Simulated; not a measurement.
# The complex V_Zn-H2 in ZnSe (F-43m) at charge 0

How does the lattice of ZnSe (F-43m) respond to V_Zn-H2 at charge 0, and which states lie at the filling edge? The model is a cell of 64 host atoms with 1 Zn taken out and 2 H put in.

Calculated with an electronic-structure code; plane-wave PAW DFT, r2SCAN; relaxation and single points of a defect supercell.

**1. The starting structure**

The cell holds 65 atoms: 31 Zn, 32 Se and 2 H. Its edges and angles: a = 11.330 Å, b = 11.330 Å, c = 11.330 Å, α = 90.0°, β = 90.0°, γ = 90.0°. It derives from ZnSe (space group F-43m). Nearest the centre at fractional (0.500, 0.500, 0.500): H65 at 0.96 Å, H64 at 0.96 Å, Se46 at 2.45 Å, Se8 at 2.45 Å, Se53 at 2.45 Å, Se31 at 2.45 Å, Zn19 at 4.01 Å, Zn27 at 4.01 Å.

The host's dielectric constants go in as inputs: 7.35 for the electrons alone, 9.84 with the ions, computed on the host (DFPT, PBEsol, on the LDA cell), and a cell off the functional's own equilibrium shifts the ionic part.

The cell's shortest repeat is 11.3 Å.

**2. Geometry, r2SCAN**

Random displacements of about 0.05 Å break the site symmetry at the start, so that the relaxation can reach a distorted minimum if there is one. Forces are taken at the zone centre alone.

q0.relax_smeared/input.yaml reads:

```yaml
crystal:
  lattice:
    - [11.33010997, 0.0, 0.0]
    - [0.0, 0.0, -11.33010997]
    - [0.0, 11.33010997, 0.0]
  atoms:
    - { symbol: Zn, position: [0.0, 0.0, 0.0] }
    - { symbol: Zn, position: [0.0, 0.25, 0.25] }
    - { symbol: Zn, position: [0.25, 0.0, 0.25] }
    - { symbol: Zn, position: [0.25, 0.25, 0.0] }
    - { symbol: Se, position: [0.125, 0.125, 0.375] }
    - { symbol: Se, position: [0.125, 0.375, 0.125] }
    - { symbol: Se, position: [0.375, 0.125, 0.125] }
    - { symbol: Se, position: [0.375, 0.375, 0.375] }
    - { symbol: Zn, position: [0.0, 0.0, 0.5] }
    - { symbol: Zn, position: [0.0, 0.25, 0.75] }
    - { symbol: Zn, position: [0.25, 0.0, 0.75] }
    - { symbol: Zn, position: [0.25, 0.25, 0.5] }
    - { symbol: Se, position: [0.125, 0.125, 0.875] }
    - { symbol: Se, position: [0.125, 0.375, 0.625] }
    - { symbol: Se, position: [0.375, 0.125, 0.625] }
    - { symbol: Se, position: [0.375, 0.375, 0.875] }
    - { symbol: Zn, position: [0.0, 0.5, 0.0] }
    - { symbol: Zn, position: [0.0, 0.75, 0.25] }
    - { symbol: Zn, position: [0.25, 0.5, 0.25] }
    - { symbol: Zn, position: [0.25, 0.75, 0.0] }
    - { symbol: Se, position: [0.125, 0.625, 0.375] }
    - { symbol: Se, position: [0.125, 0.875, 0.125] }
    - { symbol: Se, position: [0.375, 0.625, 0.125] }
    - { symbol: Se, position: [0.375, 0.875, 0.375] }
    - { symbol: Zn, position: [0.0, 0.5, 0.5] }
    - { symbol: Zn, position: [0.0, 0.75, 0.75] }
    - { symbol: Zn, position: [0.25, 0.5, 0.75] }
    - { symbol: Zn, position: [0.25, 0.75, 0.5] }
    - { symbol: Se, position: [0.125, 0.625, 0.875] }
    - { symbol: Se, position: [0.125, 0.875, 0.625] }
    - { symbol: Se, position: [0.375, 0.625, 0.625] }
    - { symbol: Se, position: [0.375, 0.875, 0.875] }
    - { symbol: Zn, position: [0.5, 0.0, 0.0] }
    - { symbol: Zn, position: [0.5, 0.25, 0.25] }
    - { symbol: Zn, position: [0.75, 0.0, 0.25] }
    - { symbol: Zn, position: [0.75, 0.25, 0.0] }
    - { symbol: Se, position: [0.625, 0.125, 0.375] }
    - { symbol: Se, position: [0.625, 0.375, 0.125] }
    - { symbol: Se, position: [0.875, 0.125, 0.125] }
    - { symbol: Se, position: [0.875, 0.375, 0.375] }
    - { symbol: Zn, position: [0.5, 0.0, 0.5] }
    - { symbol: Zn, position: [0.5, 0.25, 0.75] }
    - { symbol: Zn, position: [0.75, 0.0, 0.75] }
    - { symbol: Zn, position: [0.75, 0.25, 0.5] }
    - { symbol: Se, position: [0.625, 0.125, 0.875] }
    - { symbol: Se, position: [0.625, 0.375, 0.625] }
    - { symbol: Se, position: [0.875, 0.125, 0.625] }
    - { symbol: Se, position: [0.875, 0.375, 0.875] }
    - { symbol: Zn, position: [0.5, 0.5, 0.0] }
    - { symbol: Zn, position: [0.5, 0.75, 0.25] }
    - { symbol: Zn, position: [0.75, 0.5, 0.25] }
    - { symbol: Zn, position: [0.75, 0.75, 0.0] }
    - { symbol: Se, position: [0.625, 0.625, 0.375] }
    - { symbol: Se, position: [0.625, 0.875, 0.125] }
    - { symbol: Se, position: [0.875, 0.625, 0.125] }
    - { symbol: Se, position: [0.875, 0.875, 0.375] }
    - { symbol: Zn, position: [0.5, 0.75, 0.75] }
    - { symbol: Zn, position: [0.75, 0.5, 0.75] }
    - { symbol: Zn, position: [0.75, 0.75, 0.5] }
    - { symbol: Se, position: [0.625, 0.625, 0.875] }
    - { symbol: Se, position: [0.625, 0.875, 0.625] }
    - { symbol: Se, position: [0.875, 0.625, 0.625] }
    - { symbol: Se, position: [0.875, 0.875, 0.875] }
    - { symbol: H, position: [0.450841, 0.450841, 0.450841] }
    - { symbol: H, position: [0.450841, 0.549159, 0.549159] }
  host:
    repeats: [2, 2, 2]
    atoms:
      - { symbol: Zn, position: [0.0, 0.0, 0.0] }
      - { symbol: Zn, position: [0.0, 0.5, 0.5] }
      # ... 6 more atoms of the perfect host
basis:
  ecutwfc: 500
  xc_grid: 2
hamiltonian:
  xc: r2scan
kpoints:
  mp_grid: { grid: [1, 1, 1] }
scf:
  occupations: { method: fermi_dirac, width: 0.01 }
  max_iter: 100
output:
  forces: true
  charged_corrections:
    epsilon: 7.35
    static_epsilon: 9.84
    defect_position: [0.5, 0.5, 0.5]
relax:
  f_tol: 0.01
  max_steps: 80
  random_displacement: { amplitude: 0.05, seed: 1878 }
checkpoint:
  write: "../q0.relax_smeared.run"
  compress: false
  write_wavefunctions: true
  write_every: 100000
```

On the command line:

```sh
$ dft run input.yaml --threads 4 --pin off --max-ram 14131MiB --backend cpu --events-out ev --progress --plain --runs-dir out
```

Numbers of over 12 decimals in the logs are rounded to 6 here.

The log of the run:

```text
[... repeated set-up lines and file paths are left out, and long positions are rounded to six places ...]
Engine: dft, aarch64-unknown-linux-gnu
Pseudopotentials: kind: paw
Pseudopotential: Zn, paw, valence charge 12, recommended cutoff 500 eV (meta_gga), Zn.paw
Pseudopotential: Se, paw, valence charge 16, recommended cutoff 500 eV (meta_gga), Se.paw
Pseudopotential: H, paw, valence charge 1, recommended cutoff 500 eV (meta_gga), H.paw
Functional definition: r2SCAN
  parameter k0 = 0.174
  parameter k1 = 0.065
  parameter a1 = 4.9479
  exchange = r2scan_x(k0 = k0, k1 = k1, a1 = a1)
  correlation = r2scan_c
Crystal: 65 atoms, lattice volume = 1454.462 Å³
Basis set: ecut = 500 eV, 37073 PW (Γ), exchange–correlation on 180×180×180 points (8 copies of the dense FFT grid, shifted against one another)
Bands: 532, of which v1, the nominal top of the filled ones, is band 443 counted from 1 (442 counted from 0)
Symmetry: 1 space group operations
k-points: 1
Non-local potential: Zn, projectors of the file, l = 0: 2, l = 1: 2, l = 2: 3, l = 3: 1
Non-local potential: Se, projectors of the file, l = 0: 2, l = 1: 2, l = 2: 3, l = 3: 1
Non-local potential: H, projectors of the file, l = 0: 2, l = 1: 1
PAW form: soft (Blöchl's): semilocal exchange-correlation on the pseudo side does not see the compensation charge
PAW frozen core: Zn, regenerated for the run's functional (the file was generated under x = pbe(κ = 0.804, μ = 0.219515), c = pbe(β = 0.066725))
PAW frozen core: Se, regenerated for the run's functional (the file was generated under x = pbe(κ = 0.804, μ = 0.219515), c = pbe(β = 0.066725))
PAW one-centre angular grid: Zn, 590 points (default); XC on 261 of its mesh's 2673 points in the sphere
PAW one-centre angular grid: Se, 590 points (default); XC on 160 Gauss nodes
PAW one-centre angular grid: H, 302 points (default); XC on 160 Gauss nodes
Initial density: superposition of atomic densities (neutral atoms: chi_scale 0, normalization atom), corrected by the library's trained network
Initial wavefunctions: pseudopotential atomic-orbital guess
Functional: x = r2scan, c = r2scan; τ floored in thin density (d = 2e-4 eV/Å³)
SCF iter   1: F=—  HF=-278476.904324 eV  |F-HF|=—  |Δ(HF+E_count)|=         —  Δρ=1.44e-2  dr2=1.45e0  dr2_τ=2.14e-1  ethr=1.77e-3  ⟨swp⟩=5.0  Hψ=1939  notcnv=0  defer=55
preconditioner: auto → Resta (q_TF=auto, 2.512 Å⁻¹)  ε∞=4.9  [insulator: Δε(μ)=1.643 eV  Ē_g=11.785 eV  σ=0.010 eV  W_gap=1.00  n_scr=388 (ndim 8)  ℏωp=23.2 eV  f_vac=0.118  D(μ)=0.00/eV (n_scr^D=0)  ε∞_Penn≈4.9]
SCF iter   2: F=—  HF=-278476.810698 eV  |F-HF|=—  |Δ(HF+E_count)|=   9.36e-2  Δρ=2.60e-3  dr2=1.17e-1  dr2_τ=6.21e-3  ethr=1.63e-4  ⟨swp⟩=2.0  Hψ=872  notcnv=0  defer=80
SCF iter   3: F=—  HF=-278476.778719 eV  |F-HF|=—  |Δ(HF+E_count)|=   3.20e-2  Δρ=3.31e-3  dr2=9.15e-2  dr2_τ=4.33e-4  ethr=1.32e-5  ⟨swp⟩=2.0  Hψ=712  notcnv=0  defer=80
SCF iter   4: F=—  HF=-278476.771676 eV  |F-HF|=—  |Δ(HF+E_count)|=   7.04e-3  Δρ=9.17e-4  dr2=1.04e-2  dr2_τ=1.03e-4  ethr=1.03e-5  ⟨swp⟩=3.0  Hψ=832  notcnv=0  defer=80
SCF iter   5: F=—  HF=-278476.770292 eV  |F-HF|=—  |Δ(HF+E_count)|=   1.38e-3  Δρ=2.17e-4  dr2=7.13e-4  dr2_τ=1.71e-5  ethr=1.17e-6  ⟨swp⟩=2.0  Hψ=782  notcnv=0  defer=80
SCF iter   6: F=—  HF=-278476.772199 eV  |F-HF|=—  |Δ(HF+E_count)|=   1.91e-3  Δρ=1.04e-4  dr2=1.51e-4  dr2_τ=1.09e-6  ethr=8.05e-8  ⟨swp⟩=2.0  Hψ=735  notcnv=0  defer=80
SCF iter   7: F=—  HF=-278476.772206 eV  |F-HF|=—  |Δ(HF+E_count)|=   7.04e-6  Δρ=4.99e-5  dr2=2.59e-5  dr2_τ=2.19e-7  ethr=1.71e-8  ⟨swp⟩=2.0  Hψ=735  notcnv=0  defer=80
SCF iter   8: F=—  HF=-278476.772203 eV  |F-HF|=—  |Δ(HF+E_count)|=   3.73e-6  Δρ=1.29e-5  dr2=2.59e-6  dr2_τ=4.52e-8  ethr=2.93e-9  ⟨swp⟩=2.0  Hψ=735  notcnv=0  defer=80
SCF iter   9: F=-278476.772204 eV  HF=-278476.772204 eV  |F-HF|=4.67e-8  |Δ(HF+E_count)|=   1.41e-6  Δρ=4.83e-6  dr2=4.59e-7  dr2_τ=8.80e-9  ethr=2.82e-10  ⟨swp⟩=4.0  Hψ=1776  notcnv=0
SCF 1 converged in 9 iterations: F = -278476.772204 eV  dr2 = 4.59e-7
  greatest PAW one-centre occupation: 1.000 electrons in one spin orbital (limit 2), on the Se atom at site 30 (counted from 0), in its partial waves of l = 2
relax step   1: F+E_penalty+E_count = -278476.77220411 eV  Δ(F+E_penalty+E_count) = +0.000e0 eV  max|allowed force component| = 1.294e0 eV/Å  Δτ_max = 0.0000 Å  (9 SCF iters, dr2 threshold 2.50e-6 eV, accepted)
[... the SCF cycles and remarks between the steps are left out from here to the last step ...]
relax step   2: F+E_penalty+E_count = -278477.75607068 eV  Δ(F+E_penalty+E_count) = -9.839e-1 eV  max|allowed force component| = 3.256e-1 eV/Å  Δτ_max = 0.1950 Å  (6 SCF iters, dr2 threshold 1.00e-4 eV, accepted)
relax step   3: F+E_penalty+E_count = -278477.90778172 eV  Δ(F+E_penalty+E_count) = -1.517e-1 eV  max|allowed force component| = 2.340e-1 eV/Å  Δτ_max = 0.1416 Å  (8 SCF iters, dr2 threshold 6.63e-6 eV, accepted)
relax step   4: F+E_penalty+E_count = -278477.96439164 eV  Δ(F+E_penalty+E_count) = -5.661e-2 eV  max|allowed force component| = 3.907e-2 eV/Å  Δτ_max = 0.0675 Å  (7 SCF iters, dr2 threshold 3.47e-6 eV, accepted)
relax step   5: F+E_penalty+E_count = -278477.96671291 eV  Δ(F+E_penalty+E_count) = -2.321e-3 eV  max|allowed force component| = 2.078e-2 eV/Å  Δτ_max = 0.0278 Å  (8 SCF iters, accepted)
SCF iter   1: F=—  HF=-278477.965092 eV  |F-HF|=—  |Δ(HF+E_count)|=         —  Δρ=2.21e-4  dr2=4.49e-4  dr2_τ=5.84e-4  ethr=2.86e-7  ⟨swp⟩=6.0  Hψ=1485  notcnv=0  defer=77
SCF iter   2: F=—  HF=-278477.965628 eV  |F-HF|=—  |Δ(HF+E_count)|=   5.36e-4  Δρ=1.09e-4  dr2=7.24e-5  dr2_τ=2.70e-6  ethr=5.07e-8  ⟨swp⟩=2.0  Hψ=895  notcnv=0  defer=81
SCF iter   3: F=—  HF=-278477.967045 eV  |F-HF|=—  |Δ(HF+E_count)|=   1.42e-3  Δρ=2.56e-5  dr2=6.46e-6  dr2_τ=2.15e-7  ethr=8.17e-9  ⟨swp⟩=2.0  Hψ=894  notcnv=0  defer=81
SCF iter   4: F=—  HF=-278477.967048 eV  |F-HF|=—  |Δ(HF+E_count)|=   3.12e-6  Δρ=8.30e-6  dr2=1.06e-6  dr2_τ=2.74e-8  ethr=7.29e-10  ⟨swp⟩=2.0  Hψ=894  notcnv=0  defer=81
SCF iter   5: F=—  HF=-278477.967048 eV  |F-HF|=—  |Δ(HF+E_count)|=   1.43e-8  Δρ=4.47e-6  dr2=2.92e-7  dr2_τ=3.60e-9  ethr=1.19e-10  ⟨swp⟩=3.0  Hψ=837  notcnv=0  defer=81
SCF iter   6: F=-278477.967048 eV  HF=-278477.967048 eV  |F-HF|=1.81e-8  |Δ(HF+E_count)|=   1.57e-8  Δρ=1.89e-6  dr2=5.72e-8  dr2_τ=6.40e-10  ethr=1.13e-11  ⟨swp⟩=5.0  Hψ=1820  notcnv=0
SCF 6 converged in 6 iterations: F = -278477.967048 eV  dr2 = 5.72e-8
relax step   6: F+E_penalty+E_count = -278477.96704843 eV  Δ(F+E_penalty+E_count) = -3.355e-4 eV  max|allowed force component| = 4.531e-3 eV/Å  Δτ_max = 0.0056 Å  (6 SCF iters, accepted)
NSCF: frozen V_eff on 1 k-points
the band table was solved once a step of the walk had ended and its energy, with any forces and stress, was formed, with the checks that follow a solve (1622 applications of the Hamiltonian). They found nothing against the state; [...]
iter 1 solved again at ethr=6.48e-12 eV; its pass at ethr=3.10e-3 eV (dr2=5.74e-8 eV) is discarded
SCF iter   1: F=—  HF=-278477.967048 eV  |F-HF|=—  |Δ(HF+E_count)|=         —  Δρ=1.89e-6  dr2=5.72e-8  dr2_τ=6.40e-10  ethr=6.48e-12  ⟨swp⟩=1.0  Hψ=1476  notcnv=0
SCF iter   2: F=-278477.967048 eV  HF=-278477.967048 eV  |F-HF|=3.90e-9  |Δ(HF+E_count)|=   3.84e-9  Δρ=1.05e-6  dr2=2.27e-8  dr2_τ=3.25e-10  ethr=6.45e-12  ⟨swp⟩=5.0  Hψ=1574  notcnv=0
SCF 7 converged in 2 iterations: F = -278477.967048 eV  dr2 = 2.27e-8
NSCF: frozen V_eff on 1 k-points
the band table was solved once a step of the walk had ended and its energy, with any forces and stress, was formed, with the checks that follow a solve (1325 applications of the Hamiltonian). They found nothing against the state; [...]
SCF converged after 2 iterations
Free energy (F): -278477.967048 eV
Harris-Foulkes:  -278477.967048 eV  (|F-HF|=3.90e-9)
Internal energy: -278477.967048 eV  (E = F + TS)
E sigma→0 (E₀):  -278477.967048 eV
Fermi energy:    7.371751 eV
--- Per-component energies (eV) ---
  E_band       = -12874.787309
  E_kinetic    = 7889.862375
  E_local      = -140151.792120  (includes V_loc(G=0)·N_el)
  E_nonlocal   = 121.161695
  E_hartree    = 65102.851304
  E_xc         = -7006.169451
  E_vxc        = -5069.811059  (∫ρ·V_xc dr)
  E_paw        = -118969.091115  (= ΣΔE_a)
  E_vpaw       = -6126.727196  (= ΣTr[D̂ρ^β])
  E_aug_tail   = -0.008721  (compensation charges beyond the density's cutoff)
  E_vtau       = 256.823355  (kinetic-family band-sum trace: ∫τ·v_τ [+ j·A + Jᵃ·Aᵃ] dr)
  E_ewald      = -85402.647186
  E_core_change = -62.133829  (= ΣΔE_core)
  E_smearing   = -0.000000  (= −TS)
  E_closure    = -0.000000  (closes the sum)
  Σ components = -278477.967048   (vs F -278477.967048, Δ=0.00e0)
--- Forces (eV/Å), atoms counted from 1 ---
  atom   1  Zn    -0.00162602     0.00019562     0.00026776
  atom   2  Zn    -0.00007794     0.00148123    -0.00022474
  [... 5 atoms left out ...]
  atom   8  Se    -0.00101165    -0.00117036     0.00236020
  [... 3 atoms left out ...]
  atom  12  Zn     0.00061840    -0.00184578    -0.00095400
  [... 6 atoms left out ...]
  atom  19  Zn     0.00118017     0.00097437     0.00161924
  [... 11 atoms left out ...]
  atom  31  Se    -0.00136006     0.00162345    -0.00201025
  [... 2 atoms left out ...]
  atom  34  Zn    -0.00043492     0.00085742    -0.00025157
  [... 9 atoms left out ...]
  atom  44  Zn    -0.00222996     0.00054819    -0.00072199
  [... 1 atom left out ...]
  atom  46  Se     0.00402567     0.00204310     0.00165967
  [... 6 atoms left out ...]
  atom  53  Se     0.00451344    -0.00235914    -0.00213285
  [... 10 atoms left out ...]
  atom  64  H     -0.00329112    -0.00052333     0.00117080
  atom  65  H     -0.00323545     0.00075358    -0.00113794
  max |Σ_I F_I| component: 8.24e-4 eV/Å
--- Band table (eV) ---
  k-point 0: bands = ["-42.0513", "-42.0512", "-41.9916", "-41.9915", [... 524 left out ...] "13.9992", "14.0468", "14.0589", "14.1311"]
--- Relaxed structure (6 steps of the walk, 6 accepted, 0 SCFs on fresh bases) ---
  F+E_penalty+E_count = -278477.96704843 eV   max|allowed force component| = 4.531e-3 eV/Å
  atoms:
    - { symbol: Zn, position: [0.000677, 0.000421, 0.000295] }
    - { symbol: Zn, position: [-0.000947, 0.251890, 0.251751] }
    [... 5 atoms left out ...]
    - { symbol: Se, position: [0.364781, 0.361685, 0.361490] }
    [... 3 atoms left out ...]
    - { symbol: Zn, position: [0.247097, 0.242522, 0.507323] }
    [... 6 atoms left out ...]
    - { symbol: Zn, position: [0.247038, 0.507442, 0.242347] }
    [... 11 atoms left out ...]
    - { symbol: Se, position: [0.364790, 0.639153, 0.639090] }
    [... 2 atoms left out ...]
    - { symbol: Zn, position: [0.509208, 0.242775, 0.242628] }
    [... 9 atoms left out ...]
    - { symbol: Zn, position: [0.746081, 0.257407, 0.506623] }
    [... 1 atom left out ...]
    - { symbol: Se, position: [0.615813, 0.382504, 0.618221] }
    [... 6 atoms left out ...]
    - { symbol: Se, position: [0.615796, 0.618329, 0.382376] }
    [... 10 atoms left out ...]
    - { symbol: H, position: [0.448992, 0.431618, 0.431234] }
    - { symbol: H, position: [0.448991, 0.569246, 0.569310] }
```

The job ended after 4.5 min (4 threads of Arm Neoverse V1, shared host; peak memory 3.5 GiB).

Relaxation path:

```csv
step,energy less that of the first step (eV),largest force component (eV/Å)
1,0.0000,1.2935
2,-0.9839,0.3256
3,-1.1356,0.2340
4,-1.1922,0.0391
5,-1.1945,0.0208
6,-1.1948,0.0045
```

The atoms that moved most (Å, from the sites as typed, ahead of the random displacement, the mean shift of all atoms taken out):

```csv
atom,dx,dy,dz,length
H64,-0.024,-0.226,0.223,0.318
H65,-0.024,0.225,-0.223,0.318
Se8,-0.119,-0.156,0.156,0.251
Se31,-0.119,0.156,-0.156,0.251
Zn34,0.101,-0.087,0.087,0.159
Zn57,0.101,0.087,-0.086,0.159
Se53,-0.108,0.080,0.080,0.156
Se46,-0.107,-0.080,-0.080,0.156
```

The largest force component ends at 0.0045 eV/Å, within the tolerance of 0.01 eV/Å. The energy fell by 1.19 eV, counted from the randomly displaced start.

The atoms nearest to the centre after the run:

```csv
atom,distance (Å)
H64,1.242
H65,1.251
Se46,2.300
Se53,2.301
Se8,2.696
Se31,2.705
Zn44,3.916
Zn51,3.917
Zn58,3.922
Zn59,3.922
Zn42,3.959
Zn50,3.961
```

Neighbours of the added atoms: H64: Se8 1.47, H65 2.21, Se53 2.89 Å; H65: Se31 1.47, H64 2.21, Se46 2.89 Å.

(Part 1 of 2 ends here.)

[Logs are printed without paths, hosts, clocks, repeated set-up lines and the standing remarks that a program may print on its own settings, such as how far it seeks lower states.]

[Hosts, paths, dates, database ids (printed as entryN), source tags and the programs' standing remarks are cut or masked in the printed files.]

[A defect's name tells the site on which it was built; relaxed atoms can leave that site.]

[For some hosts the program warned that the k-mesh of the response run may be too coarse for force constants and the static dielectric constant; such warnings are not shown here.]
